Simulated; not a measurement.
# Li2ZnCl4 (Fd-3m):V_Cl, thermodynamic levels from a 56-atom cell

Charge states of V_Cl in Li2ZnCl4 (Fd-3m), set against the band edges. Model: a cell of 56 host atoms with 1 Cl taken out.

Method: place-levels on PBEsol runs: charge-transition levels and formation energies with image-charge correction and potential alignment at the atomic sites.

## 1. Set-up

The cell holds 55 atoms: 16 Li, 8 Zn and 31 Cl. Its edges and angles: a = 10.231 Å, b = 10.231 Å, c = 10.231 Å, α = 90.0°, β = 90.0°, γ = 90.0°. It derives from Li2ZnCl4 (space group Fd-3m). Nearest the centre at fractional (0.378, 0.622, 0.622): Zn22 at 2.27 Å, Li12 at 2.52 Å, Li6 at 2.52 Å, Li1 at 2.52 Å, Cl50 at 3.52 Å, Cl55 at 3.52 Å, Cl32 at 3.52 Å, Cl47 at 3.62 Å.

Known beforehand: the electronic dielectric constant, 3.24, and the static one, 8.06, computed on the host (DFPT, PBEsol).

The cell's shortest repeat is 10.2 Å.

## 2. The runs of each charge state

A transition level is the Fermi level at which two charge states cost the same, so each charge needs its own total energy, at its own relaxed structure.

Random displacements of about 0.05 Å break the site symmetry at the start, so that the relaxation can reach a distorted minimum if there is one. Forces are taken at the zone centre alone. The cell holds 1 electron more than the neutral one, with a uniform background that keeps it neutral on the whole.

One state's input; the others differ in charge, spin, start and seed, and in occupations where the table says so.

qm1.relax/input.yaml reads:

```yaml
crystal:
  lattice:
    - [10.2311792, 0.0, 0.0]
    - [0.0, 10.2311792, 0.0]
    - [0.0, 0.0, 10.2311792]
  atoms:
    - { symbol: Li, position: [0.375, 0.375, 0.625] }
    - { symbol: Li, position: [0.375, 0.875, 0.125] }
    - { symbol: Li, position: [0.875, 0.375, 0.125] }
[... 3 atom lines left out ...]
    - { symbol: Li, position: [0.875, 0.125, 0.375] }
[... 5 atom lines left out ...]
    - { symbol: Li, position: [0.125, 0.375, 0.875] }
[... 2 atom lines left out ...]
    - { symbol: Li, position: [0.625, 0.875, 0.875] }
[... 2 atom lines left out ...]
    - { symbol: Zn, position: [0.5, 0.0, 0.5] }
    - { symbol: Zn, position: [0.5, 0.5, 0.0] }
    - { symbol: Zn, position: [0.25, 0.25, 0.25] }
[... 1 atom line left out ...]
    - { symbol: Zn, position: [0.75, 0.25, 0.75] }
[... 5 atom lines left out ...]
    - { symbol: Cl, position: [0.37163131, 0.37163131, 0.87163131] }
    - { symbol: Cl, position: [0.37163131, 0.87163131, 0.37163131] }
[... 2 atom lines left out ...]
    - { symbol: Cl, position: [0.37836869, 0.37836869, 0.37836869] }
    - { symbol: Cl, position: [0.37836869, 0.87836869, 0.87836869] }
[... 6 atom lines left out ...]
    - { symbol: Cl, position: [0.12836869, 0.37163131, 0.62836869] }
[... 2 atom lines left out ...]
    - { symbol: Cl, position: [0.62836869, 0.87163131, 0.62836869] }
[... 1 atom line left out ...]
    - { symbol: Cl, position: [0.12836869, 0.62836869, 0.37163131] }
[... 1 atom line left out ...]
    - { symbol: Cl, position: [0.62836869, 0.62836869, 0.87163131] }
[... 1 atom line left out ...]
    - { symbol: Cl, position: [0.12163131, 0.87836869, 0.62163131] }
    - { symbol: Cl, position: [0.62163131, 0.37836869, 0.62163131] }
[... 2 atom lines left out ...]
    - { symbol: Cl, position: [0.12163131, 0.62163131, 0.87836869] }
[... 1 atom line left out ...]
    - { symbol: Cl, position: [0.62163131, 0.62163131, 0.37836869] }
  supercell: [1, 1, 1]
  defects: [{ vacancy: 25 }]
total_charge: -1
basis:
  ecutwfc: 420
  xc_grid: 2
hamiltonian:
  xc: pbesol
kpoints:
  mp_grid: { grid: [1, 1, 1] }
scf:
  occupations: { method: fixed }
  max_iter: 80
output:
  forces: true
  charged_corrections: { epsilon: 3.24, static_epsilon: 8.06 }
relax:
  f_tol: 0.02
  max_steps: 80
  random_displacement: { amplitude: 0.05, seed: 1551 }
checkpoint:
  write: "../qm1.relax.run"
  compress: false
  write_wavefunctions: true
  write_every: 100000
```

Started as:

```
dft run input.yaml --threads 4 --pin off --max-ram 6594MiB --backend cpu --events-out ev --progress --plain --runs-dir out
```

The run of this state that the levels use, under PBEsol:

qm1.point/input.yaml reads:

```yaml
crystal:
  checkpoint: "../qm1.relax.run"
  host: checkpoint
total_charge: -1
basis:
  ecutwfc: 420
  xc_grid: 2
hamiltonian:
  xc: pbesol
kpoints:
  mp_grid: { grid: [1, 1, 1] }
scf:
  occupations: { method: fixed }
  max_iter: 80
output:
  forces: true
  eigenvalues: true
  charged_corrections:
    epsilon: 3.24
    static_epsilon: 8.06
    defect_position: [0.378276, 0.621724, 0.621724]
  eigenstates: { localisation: true }
  populations: true
  band_densities: [{ bands: [v1, v1] }, { bands: [c1, c1] }]
  write_density: true
  write_potential: true
  volumetric_format: npy
checkpoint:
  read: "../qm1.relax.run"
  write: "../qm1.point.run"
  compress: false
  write_wavefunctions: false
  write_every: 100000
```

Relaxations under PBEsol at the zone centre alone; times on 4 threads of Arm Neoverse V2, shared host:

```
charge  moment (μB)  occupations    outcome  steps  largest displacement against the far atoms (Å)  time
    −1            0        fixed  converged     12                                            1.33  54 s
     0            1        fixed  converged      5                                            0.25  51 s
    +1            0        fixed  converged      7                                            0.95  35 s
```

Single points under PBEsol at the zone centre alone; times on 4 threads of Arm Neoverse V2, shared host:

```
charge  moment (μB)  occupations    outcome   time
    −1            0        fixed  converged  5.2 s
     0            1        fixed  converged   17 s
    +1            0        fixed  converged  5.3 s
```

Distances (Å) from the ideal centre to the nearest atoms after relaxation with PBEsol:

```
charge  moment (μB)       1.       2.       3.       4.       5.       6.
    −1            0  Zn 0.96  Li 2.52  Li 2.53  Li 2.55  Cl 3.43  Cl 3.44
     0            1  Zn 2.08  Li 2.74  Li 2.75  Li 2.75  Cl 3.45  Cl 3.45
    +1            0  Li 2.84  Li 2.85  Li 2.85  Zn 3.24  Cl 3.48  Cl 3.49
```

## 3. place-levels, PBEsol

A charged cell interacts with its images and the background, and its potential has another zero than the host's. place-levels removes the first by a point-charge model, screened by the static dielectric constant since the ions have relaxed around the charge, and the second by comparing potentials at atoms far from the defect.

The host is a run of the defect-free crystal in the same cutoffs, grids and k-points, so that basis and sampling errors cancel in part in the differences. Chemical potentials are energies per atom of Cl (Cl2 molecule), run with the same functional and cutoff.

levels.point.yaml reads:

```yaml
host:
  run: host.point.run
states: [qm1.point.run, q0_M1.point.run, qp1.point.run]
geometry_from:
  qm1.point.run: qm1.relax.run
  q0_M1.point.run: q0_M1.relax.run
  qp1.point.run: qp1.relax.run
  host.point.run: host.relax.run
chemical_potentials:
  Cl:
    energy: -1060.711994
    dataset: "<sha256 of the dataset>"
```

Started as:

```
dft place-levels levels.point.yaml -- --threads 4 --pin off --max-ram 6594MiB
```

Numbers of over 12 decimals in the logs are rounded to 6 here.

The program printed:

```text
[... repeated set-up lines and file paths are left out, and long positions are rounded to six places ...]
(+1/0) 3.452 eV above the valence edge, 0.739 eV under the conduction edge; not on the lower envelope
(0/-1) 3.004 eV above the valence edge, 1.187 eV under the conduction edge; not on the lower envelope
(+1/-1) 3.228 eV above the valence edge, 0.963 eV under the conduction edge: charges between them are lowest nowhere
formation energy of charge +1: +0.187 eV with the Fermi level at the valence edge
formation energy of charge 0: +3.638 eV with the Fermi level at the valence edge
formation energy of charge -1: +6.642 eV with the Fermi level at the valence edge
  edges by pbesol, gap 4.191 eV; the host is sampled to repeats of 10.23 Å
  the defect's cells are sampled to repeats of 10.23 Å, like sampling
  charge +1: -62467.6523 eV with its correction of +0.047 eV, at epsilon 8.06, aligned at sites: -0.2251 eV, mean over 29 atomic sites at or beyond 5.12 Å from the host's site at [0.3784, 0.6216, 0.6216] by the defect at [0.3783, 0.6217, 0.6217], with [...]
  charge 0: +0.012 eV for its dipole among its images, +0.000 omitted
  charge -1: -62456.8148 eV with its correction of +0.440 eV, at epsilon 8.06, aligned at sites: -0.1396 eV, mean over 29 atomic sites at or beyond 5.12 Å from the host's site at [0.3784, 0.6216, 0.6216] by the defect at [0.3783, 0.6217, 0.6217], with [...]
  of the host: its band edges are its mesh's, and a band can turn off it. A run with kpoints.band_path: { path: [VBM, CBM], npoints: 1 } finds the zone's; [...]
  of states[2] (qp1.point.run): how wide its charge is, is not read beside other atoms or cores, and a band state would take no correction. [...]
  of states[1] (q0_M1.point.run): its only k-point is the zone centre, where a defect's energies can be off by tenths of an eV or more: see "From the zone centre to a mesh" in the quickstart; [...]
  of states[0] (qm1.point.run): how wide its charge is, is not read beside other atoms or cores, and a band state would take no correction. [...]
```

Elapsed: 0.27 s, on 4 threads of Arm Neoverse V2, shared host.

Under PBEsol the gap is 4.19 eV, (+1/0) 3.45, (0/−1) 3.00 eV; the steps are inverted, so the lowest state changes at (+1/−1) 3.23 eV.

Levels between the charges placed, in eV above the valence top:

```
        gap (eV)  (+1/0)  (0/−1)
PBEsol      4.19    3.45    3.00
```

Corrections by state:

```
charge  moment (μB)  image terms and alignment (eV)  band filling (eV)  ε used  over the lowest of its charge, as the program ranks them, band filling apart (eV)
    +1          0.0                           0.047                  -    8.06                                                                              0.000
     0          1.0                           0.012                  -       -                                                                              0.000
    −1          0.0                           0.440                  -    8.06                                                                              0.000
```

From the program's caveats on the states, each cut to its opening words:

- charge +1, −1: how wide its charge is, is not read beside other atoms or cores, and a band state would take no correction
- charge +1, 0 (1 μB), −1: its only k-point is the zone centre, where a defect's energies can be off by tenths of an eV or more
- charge 0 (1 μB): its displacements don't fall off away from the defect: farther atoms stand 0.019 Å off the host's places
- charge −1: its alignment with the host at atomic sites is doubtful: the mean over the far sites moves by +0.0651 eV from their farther parts to their nearer, more than [...]
- charge −1: the far atoms show a dipole or second moment of the defect's charge, for which the correction takes or leaves out 0.057 eV: further moments aren't read, and [...]
- charge −1: its displacements don't fall off away from the defect: farther atoms stand 0.032 Å off the host's places

Chemical potentials of the elements' reference phases, run alike. Formation energy by charge state (elemental references; gap 4.19 eV):

```
charge  at valence top (eV)  at conduction bottom (eV)  correction included (eV)
    +1                 0.19                       4.38                      0.05
     0                 3.64                       3.64                      0.01
    −1                 6.64                       2.45                      0.44
```

| Fermi level (eV) | lowest formation energy (eV) |
| --- | --- |
| 0.00 | 0.19 |
| 0.38 | 0.57 |
| 0.76 | 0.95 |
| 1.14 | 1.33 |
| 1.52 | 1.71 |
| 1.90 | 2.09 |
| 2.29 | 2.47 |
| 2.67 | 2.85 |
| 3.05 | 3.24 |
| 3.43 | 3.21 |
| 3.81 | 2.83 |
| 4.19 | 2.45 |

## 4. place-levels, r2SCAN

r2SCAN on the same structure is run to see how far the result rests on the functional, though not on the errors that semilocal functionals share.

qm1.r2scan/input.yaml, as its differences from qm1.point/input.yaml of step 2:

```diff
@@ -5,6 +5,6 @@
 basis:
-  ecutwfc: 420
+  ecutwfc: 500
   xc_grid: 2
 hamiltonian:
-  xc: pbesol
+  xc: r2scan
 kpoints:
@@ -12,3 +12,3 @@
 scf:
-  occupations: { method: fixed }
+  occupations: { method: fermi_dirac, width: 0.01 }
   max_iter: 80
@@ -28,4 +28,3 @@
 checkpoint:
-  read: "../qm1.relax.run"
-  write: "../qm1.point.run"
+  write: "../qm1.r2scan.run"
   compress: false
```

The job ended after 20 s (4 threads; peak memory 1.5 GiB; 78 s of CPU time).

levels.r2scan.yaml reads:

```yaml
host:
  run: host.r2scan.run
states: [qm1.r2scan.run, q0_M1.r2scan.run, qp1.r2scan.run]
geometry_from:
  qm1.r2scan.run: qm1.relax.run
  q0_M1.r2scan.run: q0_M1.relax.run
  qp1.r2scan.run: qp1.relax.run
  host.r2scan.run: host.relax.run
chemical_potentials:
  Cl:
    energy: -1083.517615
    dataset: "<sha256 of the dataset>"
```

Started as:

```
dft place-levels levels.r2scan.yaml -- --threads 4 --pin off --max-ram 6594MiB
```

The program printed:

```text
[...]
formation energy of charge +1: +0.237 eV with the Fermi level at the valence edge
formation energy of charge 0: +3.937 eV with the Fermi level at the valence edge
formation energy of charge -1: +7.387 eV with the Fermi level at the valence edge
  edges by r2scan, gap 5.016 eV; the host is sampled to repeats of 10.23 Å
[... the lines on each state left out ...]
```

Elapsed: 0.28 s, on 4 threads.

Under r2SCAN the gap is 5.02 eV, (+1/0) 3.70, (0/−1) 3.45 eV; the steps are inverted, so the lowest state changes at (+1/−1) 3.57 eV; the stage before (PBEsol) gave a gap of 4.19 eV and levels within 0.45 eV of these.

## 5. What a wrong or other choice does

The levels are placed again with one choice changed, to see how much they rest on it.

levels.try0.yaml is levels.point.yaml with these lines changed:

```diff
+epsilon: 3.24
+static_epsilon: 3.24
```

Started as:

```
dft place-levels levels.try0.yaml -- --threads 4 --pin off --max-ram 6594MiB
```

The program printed:

```text
[...]
formation energy of charge +1: +0.405 eV with the Fermi level at the valence edge
formation energy of charge 0: +3.631 eV with the Fermi level at the valence edge
formation energy of charge -1: +6.844 eV with the Fermi level at the valence edge
  edges by pbesol, gap 4.191 eV; the host is sampled to repeats of 10.23 Å
[... the lines on each state left out ...]
```

Elapsed: 0.26 s, on 4 threads of Arm Neoverse V2, shared host.

The change: the electronic dielectric constant for relaxed ions.

Levels in eV above the valence top; the changed ones are not the defect's:

```
           gap (eV)  (+1/0)  (0/−1)
  changed      4.19    3.23    3.21
as set up      4.19    3.45    3.00
```

The largest shift is 0.23 eV.

## 6. Cost and result

Levels between neighbouring charges, in eV above each run's own valence top:

```
                                                gap (eV)  (+1/0)  (0/−1)  CPU time a state at this stage (restarts are quicker than cold starts)
                     PBEsol, zone centre alone      4.19    3.45    3.00                                                                    34 s
r2SCAN on PBEsol structures, zone centre alone      5.02    3.70    3.45                                                                 2.2 min
```

## 7. Outcome

- gap of the host: 4.19 eV (PBEsol)
- level (plus 1/0): 3.45 eV above the valence top, not a change between lowest states
- level (0/minus 1): 3.00 eV above the valence top, not a change between lowest states
- level (plus 1/minus 1): 3.23 eV above the valence top
- lowest of the charges placed, just above the valence top (0.02 eV): +1
- lowest of the charges placed, just below the conduction bottom (0.02 eV): −1
- lowest formation energy at mid-gap of the charges run, elemental references: 2.28 eV

**Reading.** Of the charges placed (−1, 0 and +1), the lowest changes at 3.23 eV (+1/−1) above the valence top, in a gap of 4.19 eV. (+1/−1) passes over charge 0, which lies 0.22 eV above the two there; a lower structure or spin state of it, if missed, would change that. Charges above +1 and below −1 were not placed, so these runs say nothing of levels that involve them. States placed: +1 at 0 μB; 0 at 1 μB; −1 at 0 μB. Other spin states or structures, where not listed, weren't placed. The host's edges are those of its k-mesh, which holds the zone centre of the supercell; an edge off that mesh would narrow the gap. The program doubts the alignment of potentials for at least one state, a sign that the cell is small. What this leaves open: sampling at the zone centre alone can move energies of charged and open-shell states by tenths of an eV or more in cells of this size; PBEsol makes the gap too small and tends to spread out bound carriers; where a gas molecule sets a chemical potential or the host's formation energy, its binding is uncorrected.

[Logs are printed without paths, hosts, clocks, repeated set-up lines and the standing remarks that a program may print on its own settings, such as how far it seeks lower states.]

[Hosts, paths, dates, database ids (printed as entryN), source tags and the programs' standing remarks are cut or masked in the printed files.]

[Where a table of states has a column of steps, it counts the stored structures, which are thinned; the runs took as many ionic steps or more.]

[A defect's name tells the site on which it was built; relaxed atoms can leave that site.]

[For some hosts the program warned that the k-mesh of the response run may be too coarse for force constants and the static dielectric constant; such warnings are not shown here.]
